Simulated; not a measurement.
## VI3: which magnetic order is lowest

Does VI3 prefer parallel or opposed moments?

Main program and level: unnamed code; PBE with U = 3.2 eV on V d; plane-wave spin-polarised DFT, collinear, PAW, self-consistent single point; PAW set soft_1.

## Step 1: Starting point

It takes space group Pm (No. 6, monoclinic). The conventional cell has a = 10.426 Å, b = 3.690 Å, c = 10.798 Å, α = 90.00°, β = 118.54°, γ = 90.00°. Nearest to V lie 6 I at 2.80 to 2.81 Å. I has 2 V at 2.81 Å nearest. I has 2 V at 2.80 Å nearest. Nearest to I lie 2 V at 2.80 Å. I has 2 V at 2.81 Å nearest. Farther neighbours and most contacts between anions are not listed.

## Step 2: Order 1, typed as ferro ++

A self-consistent run from these starting moments shows which magnetic state they lead to.

All moments start parallel, the simplest order.

input.yaml

```yaml
crystal:
  lattice:
    - [10.4262464938, 0.0, 0.0]
    - [0.0, 3.6900645, 0.0]
    - [-5.1581957179, 0.0, 9.4860260978]
  atoms:
    - { symbol: V, position: [0.6658519, 0.5, 0.33631869], spin: 2.0 }
    - { symbol: V, position: [0.33332237, 0.0, 0.663478], spin: 2.0 }
    - { symbol: I, position: [0.78035947, 0.0, 0.21810028] }
    - { symbol: I, position: [0.43605355, 0.0, 0.21460341] }
    - { symbol: I, position: [0.77860816, 0.0, 0.55766804] }
    - { symbol: I, position: [0.2207009, 0.5, 0.78312095] }
    - { symbol: I, position: [0.56374453, 0.5, 0.78465183] }
    - { symbol: I, position: [0.22135912, 0.5, 0.44205781] }
magnetization:
  spin_polarized: true
kpoints:
  mp_grid: { grid: [6, 6, 6] }
hamiltonian:
  xc: pbe
  hubbard:
    sites: [{ species: V, l: d, u_eff: 3.2 }]
    projectors: ortho-atomic
  pseudopotentials: { kind: paw, paw: { folder: soft_1 } }
scf:
  occupations: { method: fermi_dirac, width: 0.05 }
checkpoint:
  write: ground.run
  compress: false
  write_wavefunctions: false
  write_every: 100000
```

Run with:

```bash
dft run input.yaml --threads 8 --pin off --max-ram 15360MiB --backend cpu --events-out ev --progress --plain --runs-dir out
```

Numbers of over 12 decimals in the logs are rounded to 6 here.

The program printed:

```text
Engine: dft, aarch64-unknown-linux-gnu
Pseudopotentials: kind: paw
Pseudopotential: V, paw, valence charge 13, recommended cutoff 420 eV (normal), soft_1/V.paw
Pseudopotential: I, paw, valence charge 17, recommended cutoff 420 eV (normal), soft_1/I.paw
Functional definition: PBE
  parameter kappa = 0.804
  parameter beta = 0.066725
  exchange = pbe_x(kappa = kappa, mu = beta*pi^2/3)
  correlation = pbe_c(beta = beta)
Crystal: 8 atoms, lattice volume = 364.961 Å³
Basis set: ecut = 420 eV, 7115 PW (Γ)
Bands: 80, of which v1, the nominal top of the filled ones, is band 64 counted from 1 (63 counted from 0)
Symmetry: 2 space group operations
Space group: Pm (ITA 6), of the structure as read, at distance tolerance 7.1e-5 Å
Magnetic group: BNS 6.18 (UNI 25), of the structure as read, at distance tolerance 7.1e-5 Å
k-points: 80 of 216 (time reversal used)
Non-local potential: V, projectors of the file, l = 0: 3, l = 1: 2, l = 2: 3, l = 3: 1
Non-local potential: I, projectors of the file, l = 0: 2, l = 1: 2, l = 2: 2, l = 3: 1
PAW form: soft (Blöchl's): semilocal exchange-correlation on the pseudo side does not see the compensation charge
PAW one-centre angular grid: V, 590 points (default); XC on 64 Gauss nodes
PAW one-centre angular grid: I, 590 points (default); XC on 64 Gauss nodes
Initial density: superposition of atomic densities (chi_scale 0.1, normalization cell, long waves kept (reshape's long-wave potential 0.20 eV rms))
Starting moments: Σ|m| = 4 μB on 2 of 8 sites
Initial wavefunctions: pseudopotential atomic-orbital guess
Functional: x = pbe(κ = 0.804, μ = 0.219515), c = pbe(β = 0.066725)
SCF iter   1: F=—  HF=-50912.826247 eV  |F-HF|=—  |Δ(HF+E_count)|=         —  Δρ=9.59e-2 (↑9.59e-2 ↓6.71e-2)  dr2=2.12e2  dr2_m=8.48e-1  M=4.546 μB ∫|m|=6.055 μB  β_m=1.00  ethr=3.10e-3  ⟨swp⟩=9.2  Hψ=56227  notcnv=0  defer=96
preconditioner: auto → none  [metal: Δε(μ)=0.000 eV  Ē_g=7.804 eV  σ=0.050 eV  W_gap=0.00  n_scr=74 (ndim 8)  ℏωp=14.0 eV  f_vac=0.259  D(μ)=12.40/eV (n_scr^D=104)  sad-step TF]
SCF iter   2: F=—  HF=-50903.538322 eV  |F-HF|=—  |Δ(HF+E_count)|=    9.29e0  Δρ=4.29e-2 (↑4.29e-2 ↓1.96e-2)  dr2=1.26e1  dr2_m=5.82e-1  M=4.000 μB ∫|m|=5.170 μB  β_m=0.30  ethr=3.10e-3  ⟨swp⟩=5.3  Hψ=32348  notcnv=0  defer=603
SCF iter   3: F=—  HF=-50901.450672 eV  |F-HF|=—  |Δ(HF+E_count)|=    2.09e0  Δρ=2.40e-2 (↑2.40e-2 ↓1.40e-2)  dr2=6.07e0  dr2_m=1.82e-1  M=4.000 μB ∫|m|=5.386 μB  β_m=1.00  ethr=3.10e-3  ⟨swp⟩=4.2  Hψ=26253  notcnv=0  defer=670
SCF iter   4: F=—  HF=-50901.178476 eV  |F-HF|=—  |Δ(HF+E_count)|=   2.72e-1  Δρ=1.14e-2 (↑7.16e-3 ↓1.14e-2)  dr2=1.12e0  dr2_m=8.05e-2  M=4.000 μB ∫|m|=6.083 μB  β_m=1.00  ethr=3.10e-3  ⟨swp⟩=2.9  Hψ=19567  notcnv=0  defer=1107
SCF iter   5: F=—  HF=-50901.603335 eV  |F-HF|=—  |Δ(HF+E_count)|=   4.25e-1  Δρ=2.41e-2 (↑2.41e-2 ↓3.79e-3)  dr2=5.88e0  dr2_m=4.54e-1  M=4.000 μB ∫|m|=6.524 μB  β_m=0.30  ethr=8.72e-4  ⟨swp⟩=4.2  Hψ=25334  notcnv=0  defer=1310
SCF iter   6: F=—  HF=-50901.514589 eV  |F-HF|=—  |Δ(HF+E_count)|=   8.87e-2  Δρ=1.08e-2 (↑1.08e-2 ↓2.18e-3)  dr2=7.56e-1  dr2_m=9.39e-2  M=4.001 μB ∫|m|=6.818 μB  β_m=1.00  ethr=8.72e-4  ⟨swp⟩=3.8  Hψ=22026  notcnv=0  defer=1228
SCF iter   7: F=—  HF=-50901.571168 eV  |F-HF|=—  |Δ(HF+E_count)|=   5.66e-2  Δρ=8.78e-3 (↑8.78e-3 ↓1.30e-3)  dr2=5.24e-1  dr2_m=7.91e-2  M=4.000 μB ∫|m|=6.475 μB  β_m=0.30  ethr=5.91e-4  ⟨swp⟩=3.9  Hψ=21956  notcnv=0  defer=1297
SCF iter   8: F=—  HF=-50901.652858 eV  |F-HF|=—  |Δ(HF+E_count)|=   8.17e-2  Δρ=6.45e-3 (↑6.45e-3 ↓4.65e-4)  dr2=2.59e-1  dr2_m=3.64e-2  M=4.000 μB ∫|m|=6.350 μB  β_m=0.30  ethr=4.09e-4  ⟨swp⟩=2.1  Hψ=13182  notcnv=0  defer=1301
SCF iter   9: F=—  HF=-50901.715243 eV  |F-HF|=—  |Δ(HF+E_count)|=   6.24e-2  Δρ=4.62e-3 (↑4.62e-3 ↓8.81e-4)  dr2=9.88e-2  dr2_m=2.17e-2  M=4.000 μB ∫|m|=6.250 μB  β_m=0.30  ethr=2.02e-4  ⟨swp⟩=3.0  Hψ=15135  notcnv=0  defer=1281
SCF iter  10: F=—  HF=-50901.775631 eV  |F-HF|=—  |Δ(HF+E_count)|=   6.04e-2  Δρ=3.81e-3 (↑3.81e-3 ↓9.02e-4)  dr2=5.48e-2  dr2_m=1.71e-2  M=4.000 μB ∫|m|=6.186 μB  β_m=0.30  ethr=7.72e-5  ⟨swp⟩=2.2  Hψ=14797  notcnv=0  defer=1253
[...]
spin-set hold released at iteration 10 (site moments contracting): the magnetisation degrees of freedom join the quasi-Newton model from the next iteration; the mixer history was flushed
[...]
SCF iter  34: F=—  HF=-50901.944216 eV  |F-HF|=—  |Δ(HF+E_count)|=   8.94e-7  Δρ=5.66e-6 (↑5.66e-6 ↓2.55e-6)  dr2=2.60e-7  dr2_m=2.89e-8  M=4.000 μB ∫|m|=5.774 μB  β_m=0.83  ethr=7.81e-11  ⟨swp⟩=4.0  Hψ=34111  notcnv=0
SCF iter  35: F=—  HF=-50901.944218 eV  |F-HF|=—  |Δ(HF+E_count)|=   1.08e-6  Δρ=1.17e-5 (↑1.17e-5 ↓3.50e-6)  dr2=1.72e-6  dr2_m=6.48e-8  M=4.000 μB ∫|m|=5.774 μB  β_m=0.65  ethr=1.04e-10  ⟨swp⟩=2.8  Hψ=23566  notcnv=0  defer=1166  recentre
SCF iter  36: F=—  HF=-50901.944217 eV  |F-HF|=—  |Δ(HF+E_count)|=   3.27e-7  Δρ=4.50e-6 (↑4.50e-6 ↓2.78e-6)  dr2=2.35e-7  dr2_m=1.31e-8  M=4.000 μB ∫|m|=5.774 μB  β_m=0.46  ethr=1.04e-10  ⟨swp⟩=2.8  Hψ=22663  notcnv=0  defer=1166
SCF iter  37: F=—  HF=-50901.944218 eV  |F-HF|=—  |Δ(HF+E_count)|=   5.69e-7  Δρ=4.76e-6 (↑4.76e-6 ↓1.71e-6)  dr2=2.75e-7  dr2_m=1.15e-8  M=4.000 μB ∫|m|=5.774 μB  β_m=0.34  ethr=1.04e-10  ⟨swp⟩=2.7  Hψ=23802  notcnv=0  defer=1166
SCF iter  38: F=-50901.944218 eV  HF=-50901.944218 eV  |F-HF|=9.54e-9  |Δ(HF+E_count)|=   1.27e-7  Δρ=1.01e-6 (↑1.01e-6 ↓9.41e-7)  dr2=1.64e-8  dr2_m=9.26e-10  M=4.000 μB ∫|m|=5.774 μB  ethr=7.81e-11  ⟨swp⟩=1.0  Hψ=35541  notcnv=0
SCF 1 converged in 38 iterations: F = -50901.944218 eV  dr2 = 1.64e-8
  greatest PAW one-centre occupation: 0.999 electrons in one spin orbital (limit 2), on the V atom at site 0 (counted from 0), in its partial waves of l = 0
Initial density: read from a saved state, or passed on in memory by an earlier SCF of this step, an earlier step, the calling program or the single point that the run made first
Starting moments: Σ|m| = 4 μB on 2 of 8 sites; this step starts from the density that it was given
Initial wavefunctions: those read from a saved state, or passed on in memory by an earlier step or the calling program
iter 1 solved again at ethr=1.30e-11 eV; its pass at ethr=7.81e-7 eV (dr2=1.66e-8 eV) is discarded
SCF iter   1: F=—  HF=-50901.944218 eV  |F-HF|=—  |Δ(HF+E_count)|=         —  Δρ=1.01e-6 (↑1.01e-6 ↓9.41e-7)  dr2=1.66e-8  dr2_m=9.25e-10  M=4.000 μB ∫|m|=5.774 μB  ethr=1.30e-11  ⟨swp⟩=1.4  Hψ=65579  notcnv=0
preconditioner: auto → Resta (q_TF=auto, 2.291 Å⁻¹)  ε∞=3.7  [insulator: Δε(μ)=1.021 eV  Ē_g=8.540 eV  σ=0.050 eV  W_gap=1.00  n_scr=74 (ndim 8)  ℏωp=14.0 eV  f_vac=0.282  D(μ)=0.00/eV (n_scr^D=0)  ε∞_Penn≈3.7  vacuum switching on, ρ_ref=5.3e-3 e/Å³]
spin=Collinear: Resta preconditioning applied to the charge; magnetization (m = ρ↑ − ρ↓) channel mixes plain (no charge-response kernel on spin).
SCF iter   2: F=—  HF=-50901.944216 eV  |F-HF|=—  |Δ(HF+E_count)|=   2.12e-6  Δρ=1.27e-5 (↑1.27e-5 ↓8.97e-6)  dr2=1.29e-6  dr2_m=9.27e-8  M=4.000 μB ∫|m|=5.774 μB  ethr=7.81e-7  ⟨swp⟩=1.0  Hψ=34240  notcnv=0
SCF iter   3: F=—  HF=-50901.944218 eV  |F-HF|=—  |Δ(HF+E_count)|=   2.02e-6  Δρ=1.85e-6 (↑1.83e-6 ↓1.85e-6)  dr2=1.29e-7  dr2_m=2.90e-9  M=4.000 μB ∫|m|=5.774 μB  ethr=1.70e-9  ⟨swp⟩=1.1  Hψ=32675  notcnv=0
SCF iter   4: F=-50901.944218 eV  HF=-50901.944218 eV  |F-HF|=2.74e-9  |Δ(HF+E_count)|=   1.47e-7  Δρ=4.23e-7 (↑4.23e-7 ↓3.68e-7)  dr2=3.33e-9  dr2_m=3.95e-11  M=4.000 μB ∫|m|=5.774 μB  ethr=7.81e-11  ⟨swp⟩=1.4  Hψ=26320  notcnv=0
an SCF along what the orbitals of the run's state read of its open shells (or to have them read: on a GPU, or by another smearing), with the run's symmetry operations kept, reached no lower state that the run goes on to. This is no proof of a minimum
SCF converged after 38 iterations
Magnetization: 4.0000 μB (66.0000 up, 62.0000 down)
Absolute magnetization: 5.7649 μB (∫|ρ↑−ρ↓|, with the PAW one-centre terms)
Spin contamination: 0.2793 ħ² per cell (⟨S²⟩ above its minimum at these occupations)
Per-site moments (μB) at R_I (Å): [(2.162514, 1.153093), (2.163350, 1.153264), (-0.104916, 1.160510), (-0.098757, 1.156724), (-0.089375, 1.153093), (-0.103626, 1.159499), (-0.100848, 1.158277), (-0.089147, 1.153264)]
Free energy (F): -50901.944218 eV
Harris-Foulkes:  -50901.944218 eV  (|F-HF|=9.54e-9)
Internal energy: -50901.944207 eV  (E = F + TS)
E sigma→0 (E₀):  -50901.944213 eV
Entropy (-TS):   -0.000010 eV (-0.001 meV/atom)
Fermi energy:    3.985143 eV
--- Per-component energies (eV) ---
  E_band       = -3138.336730
  E_kinetic    = 1541.140072
  E_local      = -22713.861449  (includes V_loc(G=0)·N_el)
  E_nonlocal   = 858.307791
  E_hartree    = 10264.102464
  E_xc         = -873.658404
  E_vxc        = -951.599471  (∫ρ·V_xc dr)
  E_hubbard    = 3.645092  (on-site DFT+U / exact-exchange correction)
  E_vhub       = -4.129885  (the Hubbard potential's part of the band-sum identity)
  E_paw        = -30954.587001  (= ΣΔE_a)
  E_vpaw       = -2396.378537  (= ΣTr[D̂ρ^β])
  E_aug_tail   = -0.012817  (compensation charges beyond the density's cutoff)
  E_ewald      = -9027.019956
  E_smearing   = -0.000010  (= −TS)
  E_closure    = -0.000000  (closes the sum)
  Σ components = -50901.944218   (vs F -50901.944218, Δ=0.00e0)
Occupation matrices written to <dir>
```

It took 7.9 min on 8 threads of Arm Neoverse V1, shared host; peak memory 9.5 GiB; 62 min of CPU time.

Site moment by atom:

```tsv
atom	site moment (μB)
V1	2.16
V2	2.16
I3	-0.10
I4	-0.10
I5	-0.09
I6	-0.10
I7	-0.10
I8	-0.09
```

The run ends ferromagnetic, with moments up to 2.16 μB.

## Step 3: Run 2 (antiferro +−)

Opposed moments come next; the k mesh has the same density, so that energies compare.

To compare like with like, the orbital state of the lowest run so far is carried over.

Changes to input.yaml since step 2:

```diff
@@ -7,3 +7,3 @@
     - { symbol: V, position: [0.6658519, 0.5, 0.33631869], spin: 2.0 }
-    - { symbol: V, position: [0.33332237, 0.0, 0.663478], spin: 2.0 }
+    - { symbol: V, position: [0.33332237, 0.0, 0.663478], spin: -2.0 }
     - { symbol: I, position: [0.78035947, 0.0, 0.21810028] }
@@ -21,3 +21,34 @@
   hubbard:
-    sites: [{ species: V, l: d, u_eff: 3.2 }]
+    occupation_matrices:
+      a0_more:
+        matrix:
+          - [0.9751, 0.122, 0.0, 0.0108, 0.0]
+          - [0.122, 0.2092, 0.0, -0.0713, 0.0]
+          - [0.0, 0.0, 0.3976, 0.0, 0.0025]
+          - [0.0108, -0.0713, 0.0, 0.987, 0.0]
+          - [0.0, 0.0, 0.0025, 0.0, 0.4132]
+      a0_less:
+        matrix:
+          - [0.0589, -0.0041, 0.0, -0.0113, 0.0]
+          - [-0.0041, 0.0895, 0.0, 0.002, 0.0]
+          - [0.0, 0.0, 0.2012, 0.0, -0.0015]
+          - [-0.0113, 0.002, 0.0, 0.0428, 0.0]
+          - [0.0, 0.0, -0.0015, 0.0, 0.1946]
+      a1_more:
+        matrix:
+          - [0.9881, 0.0691, 0.0, 0.0031, 0.0]
+          - [0.0691, 0.1917, 0.0, -0.039, 0.0]
+          - [0.0, 0.0, 0.3971, 0.0, 0.0011]
+          - [0.0031, -0.039, 0.0, 0.9916, 0.0]
+          - [0.0, 0.0, 0.0011, 0.0, 0.4138]
+      a1_less:
+        matrix:
+          - [0.0584, -0.0024, 0.0, -0.011, 0.0]
+          - [-0.0024, 0.09, 0.0, 0.001, 0.0]
+          - [0.0, 0.0, 0.201, 0.0, -0.0007]
+          - [-0.011, 0.001, 0.0, 0.0425, 0.0]
+          - [0.0, 0.0, -0.0007, 0.0, 0.1943]
+    sites:
+      - { site: 0, l: d, u_eff: 3.2, starting_ns: [{ spin: up, occupation_matrix: a0_more }, { spin: down, occupation_matrix: a0_less }] }
+      - { site: 1, l: d, u_eff: 3.2, starting_ns: [{ spin: up, occupation_matrix: a1_less }, { spin: down, occupation_matrix: a1_more }] }
     projectors: ortho-atomic
@@ -26,2 +57,3 @@
   occupations: { method: fermi_dirac, width: 0.05 }
+  lower_state_search: "off"
 checkpoint:
```

The program printed:

```text
[...]
Crystal: 8 atoms, lattice volume = 364.961 Å³
Basis set: ecut = 420 eV, 7115 PW (Γ)
Bands: 80, of which v1, the nominal top of the filled ones, is band 64 counted from 1 (63 counted from 0)
[... 1 set-up line as in the run before ...]
[...]
k-points: 80 of 216 (time reversal used)
[...]
Starting moments: Σ|m| = 4 μB on 2 of 8 sites
Starting magnetic order: compensated ferrimagnet; no operation exchanges its spin sublattices
[...]
SCF iter   1: F=—  HF=-50912.875587 eV  |F-HF|=—  |Δ(HF+E_count)|=         —  Δρ=8.02e-2 (↑8.01e-2 ↓8.02e-2)  dr2=1.98e2  dr2_m=8.69e-1  M=0.000 μB ∫|m|=5.946 μB  β_m=1.00  ethr=3.10e-3  ⟨swp⟩=9.3  Hψ=56637  notcnv=0  defer=125
[...]
SCF iter  17: F=-50901.944516 eV  HF=-50901.944516 eV  |F-HF|=2.12e-9  |Δ(HF+E_count)|=   8.63e-8  Δρ=1.72e-6 (↑1.32e-6 ↓1.72e-6)  dr2=1.57e-8  dr2_m=3.40e-9  M=-0.000 μB ∫|m|=5.757 μB  ethr=6.86e-11  ⟨swp⟩=1.0  Hψ=35279  notcnv=0
SCF 1 converged in 17 iterations: F = -50901.944516 eV  dr2 = 1.57e-8
[...]
SCF converged after 17 iterations
Magnetization: -0.0000 μB (64.0000 up, 64.0000 down)
Absolute magnetization: 5.7467 μB (∫|ρ↑−ρ↓|, with the PAW one-centre terms)
[...]
Per-site moments (μB) at R_I (Å): [(2.162661, 1.153093), (-2.163534, 1.153264), (-0.101274, 1.160510), (-0.095135, 1.156724), (-0.085892, 1.153093), (0.100113, 1.159499), (0.097121, 1.158277), (0.085690, 1.153264)]
Free energy (F): -50901.944516 eV
[...]
Internal energy: -50901.944510 eV  (E = F + TS)
E sigma→0 (E₀):  -50901.944513 eV
Entropy (-TS):   -0.000006 eV (-0.001 meV/atom)
Fermi energy:    3.954934 eV
[...]
--- Specified on-site occupations, and those of the state reported ---
  electrons in the specified blocks: 7.1376 specified, 7.1374 found
  site 1 (l=d) ↓: largest change of an orbital's occupation 0.0008; electrons 2.9823 specified, 2.9824 found; spectral distance 0.0007
  site 0 (l=d) ↑: largest change of an orbital's occupation 0.0007; electrons 2.9821 specified, 2.9822 found; spectral distance 0.0007
[...]
Occupation matrices written to <dir>
```

It took 1.8 min on 8 threads; peak memory 3.9 GiB.

Site moment by atom:

```tsv
atom	site moment (μB)
V1	2.16
V2	-2.16
I3	-0.10
I4	-0.10
I5	-0.09
I6	0.10
I7	0.10
I8	0.09
```

The run ends antiferromagnetic, with moments up to 2.16 μB.

## Step 4: Order 3, typed as ferro ++

The density is converged from the given moments; the state reached depends on that start.

The same order again, its shells started from the orbital state of the lowest run.

input.yaml

```yaml
crystal:
  lattice:
    - [10.4262464938, 0.0, 0.0]
    - [0.0, 3.6900645, 0.0]
    - [-5.1581957179, 0.0, 9.4860260978]
  atoms:
    - { symbol: V, position: [0.6658519, 0.5, 0.33631869], spin: 2.0 }
    - { symbol: V, position: [0.33332237, 0.0, 0.663478], spin: 2.0 }
    - { symbol: I, position: [0.78035947, 0.0, 0.21810028] }
    - { symbol: I, position: [0.43605355, 0.0, 0.21460341] }
    - { symbol: I, position: [0.77860816, 0.0, 0.55766804] }
    - { symbol: I, position: [0.2207009, 0.5, 0.78312095] }
    - { symbol: I, position: [0.56374453, 0.5, 0.78465183] }
    - { symbol: I, position: [0.22135912, 0.5, 0.44205781] }
magnetization:
  spin_polarized: true
kpoints:
  mp_grid: { grid: [6, 6, 6] }
hamiltonian:
  xc: pbe
  hubbard:
    occupation_matrices:
      a0_more:
        matrix:
          - [0.9753, 0.1217, 0.0, 0.0107, 0.0]
          - [0.1217, 0.2086, 0.0, -0.0712, 0.0]
          - [0.0, 0.0, 0.3976, 0.0, 0.0026]
          - [0.0107, -0.0712, 0.0, 0.9871, 0.0]
          - [0.0, 0.0, 0.0026, 0.0, 0.4136]
      a0_less:
        matrix:
          - [0.0591, -0.0041, 0.0, -0.0113, 0.0]
          - [-0.0041, 0.0895, 0.0, 0.002, 0.0]
          - [0.0, 0.0, 0.2011, 0.0, -0.0015]
          - [-0.0113, 0.002, 0.0, 0.0428, 0.0]
          - [0.0, 0.0, -0.0015, 0.0, 0.1943]
      a1_more:
        matrix:
          - [0.9882, 0.0694, 0.0, 0.0031, 0.0]
          - [0.0694, 0.1913, 0.0, -0.0394, 0.0]
          - [0.0, 0.0, 0.3971, 0.0, 0.0013]
          - [0.0031, -0.0394, 0.0, 0.9916, 0.0]
          - [0.0, 0.0, 0.0013, 0.0, 0.4142]
      a1_less:
        matrix:
          - [0.0586, -0.0024, 0.0, -0.011, 0.0]
          - [-0.0024, 0.09, 0.0, 0.001, 0.0]
          - [0.0, 0.0, 0.2009, 0.0, -0.0007]
          - [-0.011, 0.001, 0.0, 0.0425, 0.0]
          - [0.0, 0.0, -0.0007, 0.0, 0.194]
    sites:
      - { site: 0, l: d, u_eff: 3.2, starting_ns: [{ spin: up, occupation_matrix: a0_more }, { spin: down, occupation_matrix: a0_less }] }
      - { site: 1, l: d, u_eff: 3.2, starting_ns: [{ spin: up, occupation_matrix: a1_more }, { spin: down, occupation_matrix: a1_less }] }
    projectors: ortho-atomic
  pseudopotentials: { kind: paw, paw: { folder: soft_1 } }
scf:
  occupations: { method: fermi_dirac, width: 0.05 }
  lower_state_search: "off"
checkpoint:
  write: ground.run
  compress: false
  write_wavefunctions: false
  write_every: 100000
```

The program printed:

```text
[...]
Crystal: 8 atoms, lattice volume = 364.961 Å³
Basis set: ecut = 420 eV, 7115 PW (Γ)
Bands: 80, of which v1, the nominal top of the filled ones, is band 64 counted from 1 (63 counted from 0)
[... 1 set-up line as in the run before ...]
[...]
k-points: 80 of 216 (time reversal used)
[...]
Starting moments: Σ|m| = 4 μB on 2 of 8 sites
[...]
Free energy (F): -50901.944218 eV
[...]
Internal energy: -50901.944207 eV  (E = F + TS)
E sigma→0 (E₀):  -50901.944213 eV
Entropy (-TS):   -0.000010 eV (-0.001 meV/atom)
Fermi energy:    3.985219 eV
[...]
--- Specified on-site occupations, and those of the state reported ---
  electrons in the specified blocks: 7.1374 specified, 7.1376 found
[...]
Occupation matrices written to <dir>
[key lines of the parts left out:]
SCF converged after 17 iterations
Magnetization: 4.0000 μB (66.0000 up, 62.0000 down)
```

Wall time 1.7 min (8 threads); peak memory 3.8 GiB; 13 min of CPU time.

Site moment by atom:

```tsv
atom	site moment (μB)
V1	2.16
V2	2.16
I3	-0.10
I4	-0.10
I5	-0.09
I6	-0.10
I7	-0.10
I8	-0.09
```

The run ends ferromagnetic, with moments up to 2.16 μB.

It ends on the same state as the earlier run of this order.

## Step 5: Energies of the orders

Lowest of the starts tried; no proof of the ground state. Ranking, by row:

```tsv
typed order	final state	order kept	energy over the lowest (meV an atom)	energy (meV a magnetic atom)	largest moment (μB)	net moment (μB a cell)	atoms
antiferro +-	antiferromagnetic	yes	0	0	2.164	0	8
ferro ++	ferromagnetic	yes	0.037	0.149	2.163	4	8
```

## Step 6: What came out

| Property | Result |
| --- | --- |
| lowest state found | antiferromagnetic (typed antiferro +−) |
| largest site moment in that state | 2.16 μB |
| net moment a cell in that state | 0 μB |
| next state | ferromagnetic, 0.149 meV a magnetic atom higher |

Of the runs that finished, the antiferromagnetic state from the start «antiferro +−» lies lowest, with moments up to 2.16 μB, 0.15 meV a magnetic atom below the next, a ferromagnetic state. The two lowest states lie so close that the mesh, the functional or spin–orbit coupling could swap them. The moments on V change by no more than 1 % between the orders, so they keep their size.

**Limits.** Only 2 distinct end states were reached, which is no proof of the ground state: further patterns and wavevectors are not in the ranking. The cell is a computed entry of a database, at its computed volume; whether it is the phase that this substance takes at low temperature was not checked, so the results belong to this structure alone. The program's own search for lower states was off in the run that this rests on.

[Logs and program files are shortened in this print: banners, set-up blocks, solver, clock and traceback lines can be left out without a mark of their own.]

[Logs are printed without paths, hosts, clocks, repeated set-up lines and the standing remarks that a program may print on its own settings, such as how far it seeks lower states.]

[Hosts, paths, dates, database ids (printed as entryN), source tags and the programs' standing remarks are cut or masked in the printed files.]

[Where a cell is said to come from a database of computed structures, the database is the Materials Project.]
